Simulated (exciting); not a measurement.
# O K-edge absorption of Li2O, all-electron BSE

How far do the exchange and direct terms reshape the O K edge of Li2O?

Calculated with exciting sodium; X-ray absorption, core-level Bethe-Salpeter equation, exchange and statically screened direct term, Tamm-Dancoff, all-electron LAPW+lo PBE.

Most raw output is cut from this account.

## Step 1: Starting point

It takes space group Fm-3m (No. 225, cubic). Conventional cell: a = 4.610 Å, b = 4.610 Å, c = 4.610 Å, α = 90.00°, β = 90.00°, γ = 90.00°. O has 8 Li at 2.00 Å nearest. Nearest to Li lie 4 O at 2.00 Å. Farther neighbours and most contacts between anions are not listed.

Coordinates:

```cif
data_structure
_symmetry_space_group_name_H-M 'P 1'
_symmetry_Int_Tables_number 1
_cell_length_a 3.2598
_cell_length_b 3.2598
_cell_length_c 3.2598
_cell_angle_alpha 60.000
_cell_angle_beta 60.000
_cell_angle_gamma 60.000
_cell_volume 24.49
loop_
_atom_site_label
_atom_site_type_symbol
_atom_site_fract_x
_atom_site_fract_y
_atom_site_fract_z
_atom_site_occupancy
O1 O 0.00000 0.00000 0.00000 1
Li2 Li 0.75000 0.75000 0.75000 1
Li3 Li 0.25000 0.25000 0.25000 1
```

Differences between curves are given as r.m.s. difference over r.m.s. height.

## Step 2: The self-consistent potential

The species files are the program's own, with muffin-tin radii set in the input.

input.xml

```
<input>
  <title>Li2O</title>
  <structure speciespath="." autormt="false" epslat="1.0e-5">
    <crystal>
      <basevect>0.0000000000 4.3558187165 4.3558187165</basevect>
      <basevect>4.3558187165 0.0000000000 4.3558187165</basevect>
      <basevect>4.3558187165 4.3558187165 0.0000000000</basevect>
    </crystal>
    <species speciesfile="O.xml" rmt="1.755">
      <atom coord="0.0000000000 0.0000000000 0.0000000000"/>
    </species>
    <species speciesfile="Li.xml" rmt="1.904">
      <atom coord="0.7500000000 0.7500000000 0.7500000000"/>
      <atom coord="0.2500000000 0.2500000000 0.2500000000"/>
    </species>
  </structure>
  <groundstate do="fromscratch" xctype="GGA_PBE" ngridk="5 5 5" rgkmax="7" gmaxvr="14" nempty="8" swidth="0.001" maxscl="100" epsengy="1e-5"/>
</input>
```

Launch:

```
OMP_NUM_THREADS=1 mpirun -n 2 exciting
```

Elapsed: 16 s, on 2 MPI ranks of Arm Neoverse V1, shared host.

The warnings file holds hints only, no warning.

The mesh shows a gap of 5.34 eV. Core levels (Dirac, from the valence top):

| atom | level | energy (eV) |
| --- | --- | --- |
| O | 1s1/2 | -503.1 |

## Step 3: A richer basis for the empty states

Each species file gets more local orbitals, built from u and its energy derivative at 0.15 Ha and u at 0.9 Ha.

input.xml is that of step 2.

SPECIES.xml, added lines

```
<lo l="L">  <!-- L = 0, 1, 2 -->
  <wf matchingOrder="0" trialEnergy="0.1500" searchE="false"/>
  <wf matchingOrder="1" trialEnergy="0.1500" searchE="false"/>
  <wf matchingOrder="0" trialEnergy="0.9000" searchE="false"/>
</lo>
```

Launch:

```
OMP_NUM_THREADS=1 mpirun -n 2 exciting
```

The job ended after 16 s (2 MPI ranks).

Against the first ground state the total energy moves by -5 meV an atom and the gap by -0.02 eV.

## Step 4: Screening, kernels and BSE for O atom 1

The absorber has 8 Li at 2.00 Å (cubic, site symmetry m-3m).

Edit input.xml of step 3 so:

```diff
@@ -16,3 +16,20 @@
   </structure>
-  <groundstate do="fromscratch" xctype="GGA_PBE" ngridk="5 5 5" rgkmax="7" gmaxvr="14" nempty="8" swidth="0.001" maxscl="100" epsengy="1e-5"/>
+  <groundstate do="skip" xctype="GGA_PBE" ngridk="5 5 5" rgkmax="7" gmaxvr="14" nempty="8" swidth="0.001" maxscl="100" epsengy="1e-5"/>
+  <xs xstype="BSE" ngridk="6 6 6" ngridq="6 6 6" vkloff="0.097 0.273 0.493" rgkmax="7" nempty="16" gqmax="3" lmaxapwwf="5" lmaxemat="2" broad="0.01654" tevout="true">
+    <energywindow intv="18.239 19.856" points="439"/>
+    <screening screentype="full" nempty="31"/>
+    <BSE xas="true" xasspecies="1" xasatom="1" xasedge="K" bsetype="singlet" nstlxas="1 12"/>
+    <qpointset>
+      <qpoint>0 0 0</qpoint>
+    </qpointset>
+    <plan>
+      <doonly task="xsgeneigvec"/>
+      <doonly task="writepmatxs"/>
+      <doonly task="scrgeneigvec"/>
+      <doonly task="scrwritepmat"/>
+      <doonly task="screen"/>
+      <doonly task="scrcoulint"/>
+      <doonly task="exccoulint"/>
+    </plan>
+  </xs>
 </input>
```

input.xml for the last start (plan only)

```
  <plan>
    <doonly task="bse"/>
  </plan>
```

Launch:

```
OMP_NUM_THREADS=1 mpirun -n 2 exciting
OMP_NUM_THREADS=2 exciting
```

It took 25 min on 2 MPI ranks.

Wall time by task: xsgeneigvec 5.8 s, writepmatxs 11 s, scrgeneigvec 6 s, scrwritepmat 2.8 s, screen 2.7 min, scrcoulint 15 min, exccoulint 5 min, bse 2 min.

The O K spectrum of O atom 1 (energy from the Kohn–Sham onset, core level to the lowest empty state found on the meshes used, 508.14 eV; the shifted mesh sets it, since it comes nearer the band minimum than the ground-state mesh; Im ε scaled to the maximum of the singlet run; cut below the end of the band set):

| E (eV) | Im ε |
| --- | --- |
| -4.5 | 0.02 |
| -4.0 | 0.03 |
| -3.5 | 0.03 |
| -3.0 | 0.05 |
| -2.5 | 0.07 |
| -2.0 | 0.12 |
| -1.5 | 0.26 |
| -1.0 | 0.70 |
| -0.5 | 0.90 |
| 0.0 | 0.52 |
| 0.5 | 0.37 |
| 1.0 | 0.28 |
| 1.5 | 0.22 |
| 2.0 | 0.18 |
| 2.5 | 0.16 |
| 3.0 | 0.17 |
| 3.5 | 0.25 |
| 4.0 | 0.59 |
| 4.5 | 0.79 |
| 5.0 | 0.61 |
| 5.5 | 0.52 |
| 6.0 | 0.43 |
| 6.5 | 0.29 |
| 7.0 | 0.19 |
| 7.5 | 0.13 |
| 8.0 | 0.08 |
| 8.5 | 0.06 |
| 9.0 | 0.05 |
| 9.5 | 0.05 |
| 10.0 | 0.06 |
| 10.5 | 0.07 |
| 11.0 | 0.09 |
| 11.5 | 0.10 |
| 12.0 | 0.10 |
| 12.5 | 0.09 |
| 13.0 | 0.08 |
| 13.5 | 0.07 |
| 14.0 | 0.07 |
| 14.5 | 0.09 |
| 15.0 | 0.13 |
| 15.5 | 0.18 |
| 16.0 | 0.18 |
| 16.5 | 0.14 |
| 17.0 | 0.12 |
| 17.5 | 0.12 |
| 18.0 | 0.14 |
| 18.5 | 0.16 |
| 19.0 | 0.21 |
| 19.5 | 0.28 |

Maxima (height): -0.7 eV (1.00), 4.4 eV (0.81), 15.7 eV (0.19) and 19.5 eV (0.28).

The Hamiltonian has 5184 rows. The lowest groups of eigenvalues and the brightest ones, on the scale above. Core spinors bring spin-forbidden partners, so dark means forbidden by spin or by symmetry, and the shifted mesh splits states that symmetry would keep together:

| energy (eV) | states within 10 meV | relative strength |
| --- | --- | --- |
| -1.638 | 2 | dark |
| -1.039 | 2 | 0.0015 |
| -1.023 | 2 | dark |
| -0.765 | 1 | dark |
| -0.742 | 3 | 0.53 |
| -0.711 | 2 | 1.00 |
| -0.701 | 2 | 0.21 |
| 4.147 | 2 | 0.14 |
| 4.219 | 2 | 0.39 |
| 4.234 | 2 | 0.10 |
| 4.258 | 2 | 0.10 |

## Step 5: Independent particles

Edit input.xml of step 4 so:

```diff
@@ -20,3 +20,3 @@
     <screening screentype="full" nempty="31"/>
-    <BSE xas="true" xasspecies="1" xasatom="1" xasedge="K" bsetype="singlet" nstlxas="1 12"/>
+    <BSE xas="true" xasspecies="1" xasatom="1" xasedge="K" bsetype="IP" nstlxas="1 12"/>
     <qpointset>
@@ -25,9 +25,3 @@
     <plan>
-      <doonly task="xsgeneigvec"/>
-      <doonly task="writepmatxs"/>
-      <doonly task="scrgeneigvec"/>
-      <doonly task="scrwritepmat"/>
-      <doonly task="screen"/>
-      <doonly task="scrcoulint"/>
-      <doonly task="exccoulint"/>
+      <doonly task="bse"/>
     </plan>
```

Launch:

```
OMP_NUM_THREADS=2 exciting
```

Wall time 1.5 s (2 threads).

Maxima (height): 2.4 eV (0.33), 8.4 eV (0.80), 13.0 eV (0.15) and 17.7 eV (0.26). Against the singlet run the r.m.s. difference is 102 %. Moving the earlier curve by +3.3 eV leaves 49 %. The highest maximum lies at 8.4 eV (0.80), against -0.7 eV (1.00).

## Step 6: Exchange alone

Edit input.xml of step 5 so:

```diff
@@ -20,3 +20,3 @@
     <screening screentype="full" nempty="31"/>
-    <BSE xas="true" xasspecies="1" xasatom="1" xasedge="K" bsetype="IP" nstlxas="1 12"/>
+    <BSE xas="true" xasspecies="1" xasatom="1" xasedge="K" bsetype="RPA" nstlxas="1 12"/>
     <qpointset>
```

Launch:

```
OMP_NUM_THREADS=2 exciting
```

Wall time 1.9 min (2 threads).

Maxima (height): 2.4 eV (0.32), 8.5 eV (0.80), 13.0 eV (0.15) and 17.7 eV (0.26). Against the independent-particle run the r.m.s. difference is 4 %.

## Step 7: Broadening

Changed against the first singlet run: half width (eV) from 0.45 to 1.35.

Edit input.xml of step 6 so:

```diff
@@ -17,6 +17,6 @@
   <groundstate do="skip" xctype="GGA_PBE" ngridk="5 5 5" rgkmax="7" gmaxvr="14" nempty="8" swidth="0.001" maxscl="100" epsengy="1e-5"/>
-  <xs xstype="BSE" ngridk="6 6 6" ngridq="6 6 6" vkloff="0.097 0.273 0.493" rgkmax="7" nempty="16" gqmax="3" lmaxapwwf="5" lmaxemat="2" broad="0.01654" tevout="true">
+  <xs xstype="BSE" ngridk="6 6 6" ngridq="6 6 6" vkloff="0.097 0.273 0.493" rgkmax="7" nempty="16" gqmax="3" lmaxapwwf="5" lmaxemat="2" broad="0.04961" tevout="true">
     <energywindow intv="18.239 19.856" points="439"/>
     <screening screentype="full" nempty="31"/>
-    <BSE xas="true" xasspecies="1" xasatom="1" xasedge="K" bsetype="RPA" nstlxas="1 12"/>
+    <BSE xas="true" xasspecies="1" xasatom="1" xasedge="K" bsetype="singlet" nstlxas="1 12"/>
     <qpointset>
```

Launch:

```
OMP_NUM_THREADS=2 exciting
```

Run time: 2 min. Hardware: 2 threads.

Against the singlet run the r.m.s. difference is 39 %. The highest maximum lies at 4.6 eV (0.45), against -0.7 eV (1.00). Only the width of each line changes; the area stays. A table step wider than the lines misses their tops.

| E (eV) | first run | this run |
| --- | --- | --- |
| -11.0 | 0.00 | 0.01 |
| -10.0 | 0.00 | 0.01 |
| -9.0 | 0.01 | 0.02 |
| -8.0 | 0.01 | 0.02 |
| -7.0 | 0.01 | 0.03 |
| -6.0 | 0.01 | 0.03 |
| -5.0 | 0.02 | 0.05 |
| -4.0 | 0.03 | 0.07 |
| -3.0 | 0.05 | 0.12 |
| -2.0 | 0.12 | 0.22 |
| -1.0 | 0.70 | 0.39 |
| 0.0 | 0.52 | 0.41 |
| 1.0 | 0.28 | 0.31 |
| 2.0 | 0.18 | 0.26 |
| 3.0 | 0.17 | 0.28 |
| 4.0 | 0.59 | 0.40 |
| 5.0 | 0.61 | 0.44 |
| 6.0 | 0.43 | 0.34 |
| 7.0 | 0.19 | 0.23 |
| 8.0 | 0.08 | 0.14 |
| 9.0 | 0.05 | 0.11 |
| 10.0 | 0.06 | 0.10 |
| 11.0 | 0.09 | 0.10 |
| 12.0 | 0.10 | 0.10 |
| 13.0 | 0.08 | 0.10 |
| 14.0 | 0.07 | 0.10 |
| 15.0 | 0.13 | 0.12 |
| 16.0 | 0.18 | 0.14 |
| 17.0 | 0.12 | 0.13 |
| 18.0 | 0.14 | 0.14 |
| 19.0 | 0.21 | 0.16 |

## Step 8: Local-field cutoff

Changed against the first singlet run: cutoff of the screened term (bohr⁻¹) from 3 to 4.

Edit input.xml of step 7 so:

```diff
@@ -17,3 +17,3 @@
   <groundstate do="skip" xctype="GGA_PBE" ngridk="5 5 5" rgkmax="7" gmaxvr="14" nempty="8" swidth="0.001" maxscl="100" epsengy="1e-5"/>
-  <xs xstype="BSE" ngridk="6 6 6" ngridq="6 6 6" vkloff="0.097 0.273 0.493" rgkmax="7" nempty="16" gqmax="3" lmaxapwwf="5" lmaxemat="2" broad="0.04961" tevout="true">
+  <xs xstype="BSE" ngridk="6 6 6" ngridq="6 6 6" vkloff="0.097 0.273 0.493" rgkmax="7" nempty="16" gqmax="4" lmaxapwwf="5" lmaxemat="2" broad="0.01654" tevout="true">
     <energywindow intv="18.239 19.856" points="439"/>
@@ -25,3 +25,5 @@
     <plan>
-      <doonly task="bse"/>
+      <doonly task="xsgeneigvec"/>
+      <doonly task="screen"/>
+      <doonly task="scrcoulint"/>
     </plan>
```

Launch:

```
OMP_NUM_THREADS=1 mpirun -n 2 exciting
```

It took 24 min on 2 MPI ranks.

The run was cut off at its time limit.

## Step 9: Coarser mesh

Changed against the first singlet run: k mesh from 6×6×6 to 4×4×4.

Edit input.xml of step 8 so:

```diff
@@ -17,3 +17,3 @@
   <groundstate do="skip" xctype="GGA_PBE" ngridk="5 5 5" rgkmax="7" gmaxvr="14" nempty="8" swidth="0.001" maxscl="100" epsengy="1e-5"/>
-  <xs xstype="BSE" ngridk="6 6 6" ngridq="6 6 6" vkloff="0.097 0.273 0.493" rgkmax="7" nempty="16" gqmax="4" lmaxapwwf="5" lmaxemat="2" broad="0.01654" tevout="true">
+  <xs xstype="BSE" ngridk="4 4 4" ngridq="4 4 4" vkloff="0.097 0.273 0.493" rgkmax="7" nempty="16" gqmax="3" lmaxapwwf="5" lmaxemat="2" broad="0.01654" tevout="true">
     <energywindow intv="18.239 19.856" points="439"/>
@@ -26,4 +26,8 @@
       <doonly task="xsgeneigvec"/>
+      <doonly task="writepmatxs"/>
+      <doonly task="scrgeneigvec"/>
+      <doonly task="scrwritepmat"/>
       <doonly task="screen"/>
       <doonly task="scrcoulint"/>
+      <doonly task="exccoulint"/>
     </plan>
```

input.xml for the last start (plan only)

```
  <plan>
    <doonly task="bse"/>
  </plan>
```

Launch:

```
OMP_NUM_THREADS=1 mpirun -n 2 exciting
OMP_NUM_THREADS=2 exciting
```

Wall time 3.6 min (2 MPI ranks).

Wall time by task: xsgeneigvec 2.6 s, writepmatxs 4.3 s, scrgeneigvec 2.5 s, scrwritepmat 1.9 s, screen 26 s, scrcoulint 84 s, exccoulint 89 s, bse 4.8 s.

These settings are cheaper. The spectrum differs from the singlet run by 5 % r.m.s. The highest maximum lies at -0.7 eV (0.94), against -0.7 eV (1.00). The first bright state moves from -0.74 to -1.08 eV. The lowest bare transition of this run lies at 0.18 eV, against 0.00. A coarse mesh samples few band energies, and it inflates the long-range part of the attraction.

| E (eV) | first run | this run |
| --- | --- | --- |
| -4.0 | 0.03 | 0.03 |
| -3.0 | 0.05 | 0.05 |
| -2.0 | 0.12 | 0.12 |
| -1.0 | 0.70 | 0.65 |
| 0.0 | 0.52 | 0.55 |
| 1.0 | 0.28 | 0.30 |
| 2.0 | 0.18 | 0.17 |
| 3.0 | 0.17 | 0.16 |
| 4.0 | 0.59 | 0.58 |
| 5.0 | 0.61 | 0.62 |
| 6.0 | 0.43 | 0.43 |
| 7.0 | 0.19 | 0.19 |
| 8.0 | 0.08 | 0.09 |
| 9.0 | 0.05 | 0.05 |
| 10.0 | 0.06 | 0.06 |
| 11.0 | 0.09 | 0.09 |
| 12.0 | 0.10 | 0.10 |
| 13.0 | 0.08 | 0.07 |
| 14.0 | 0.07 | 0.07 |
| 15.0 | 0.13 | 0.14 |
| 16.0 | 0.18 | 0.17 |
| 17.0 | 0.12 | 0.13 |
| 18.0 | 0.14 | 0.12 |
| 19.0 | 0.21 | 0.21 |

## Step 10: The levels of theory side by side

| level | curve passes 0.15 (eV) | highest maximum (eV) | its height |
| --- | --- | --- | --- |
| IP | 1.0 | 8.4 | 0.80 |
| RPA | 1.1 | 8.5 | 0.80 |
| singlet | -1.8 | -0.7 | 1.00 |

| E (eV) | IP | RPA | singlet |
| --- | --- | --- | --- |
| -4.0 | 0.01 | 0.01 | 0.03 |
| -3.0 | 0.01 | 0.01 | 0.05 |
| -2.0 | 0.01 | 0.01 | 0.12 |
| -1.0 | 0.02 | 0.02 | 0.70 |
| 0.0 | 0.05 | 0.04 | 0.52 |
| 1.0 | 0.15 | 0.14 | 0.28 |
| 2.0 | 0.30 | 0.29 | 0.18 |
| 3.0 | 0.26 | 0.25 | 0.17 |
| 4.0 | 0.10 | 0.10 | 0.59 |
| 5.0 | 0.10 | 0.10 | 0.61 |
| 6.0 | 0.21 | 0.20 | 0.43 |
| 7.0 | 0.35 | 0.33 | 0.19 |
| 8.0 | 0.70 | 0.67 | 0.08 |
| 9.0 | 0.68 | 0.72 | 0.05 |
| 10.0 | 0.22 | 0.23 | 0.06 |
| 11.0 | 0.12 | 0.12 | 0.09 |
| 12.0 | 0.12 | 0.12 | 0.10 |
| 13.0 | 0.15 | 0.15 | 0.08 |
| 14.0 | 0.13 | 0.13 | 0.07 |
| 15.0 | 0.08 | 0.08 | 0.13 |
| 16.0 | 0.09 | 0.09 | 0.18 |
| 17.0 | 0.18 | 0.18 | 0.12 |
| 18.0 | 0.24 | 0.24 | 0.14 |
| 19.0 | 0.15 | 0.15 | 0.21 |

## Step 11: Summary of results

| Item | Value |
| --- | --- |
| absorber and edge | O K, atom 1 |
| surroundings | 8 Li at 2.00 Å (cubic, site symmetry m-3m) |
| first bright state | -0.74 eV from the Kohn–Sham onset, on this mesh |
| highest maximum | -0.7 eV |
| cost of the BSE run | 25 min on 2 MPI ranks of Arm Neoverse V1, shared host; the last task ran on as many threads |

**Reading.** Is a core exciton bound? Yes on this mesh: the first bright state (over 5 % of the brightest) lies at -0.74 eV from the Kohn–Sham onset; weaker or dark states reach down to -1.64 eV. Changing the half width (eV) from 0.45 to 1.35 alters the spectrum by 39 % r.m.s. Exchange alone changes the independent-particle spectrum by 4 % r.m.s. Binding energies aren't converged on 216 k points. The kernel cutoff is low for a compact core orbital, so the effect of exchange is a lower bound. The zero comes from the shifted mesh, which comes near the band minimum without meeting it. The Kohn–Sham onset, 508 eV, is no photon energy: the scale needs a rigid shift. Bands and screening come from semilocal DFT, whose small gap overscreens. Vibrations and energy-dependent lifetimes are left out. The structure is a published determination, not relaxed.

[Logs are printed without paths, hosts, clocks, repeated set-up lines and the standing remarks that a program may print on its own settings, such as how far it seeks lower states.]

[Hosts, paths, dates, database ids (printed as entryN), source tags and the programs' standing remarks are cut or masked in the printed files.]
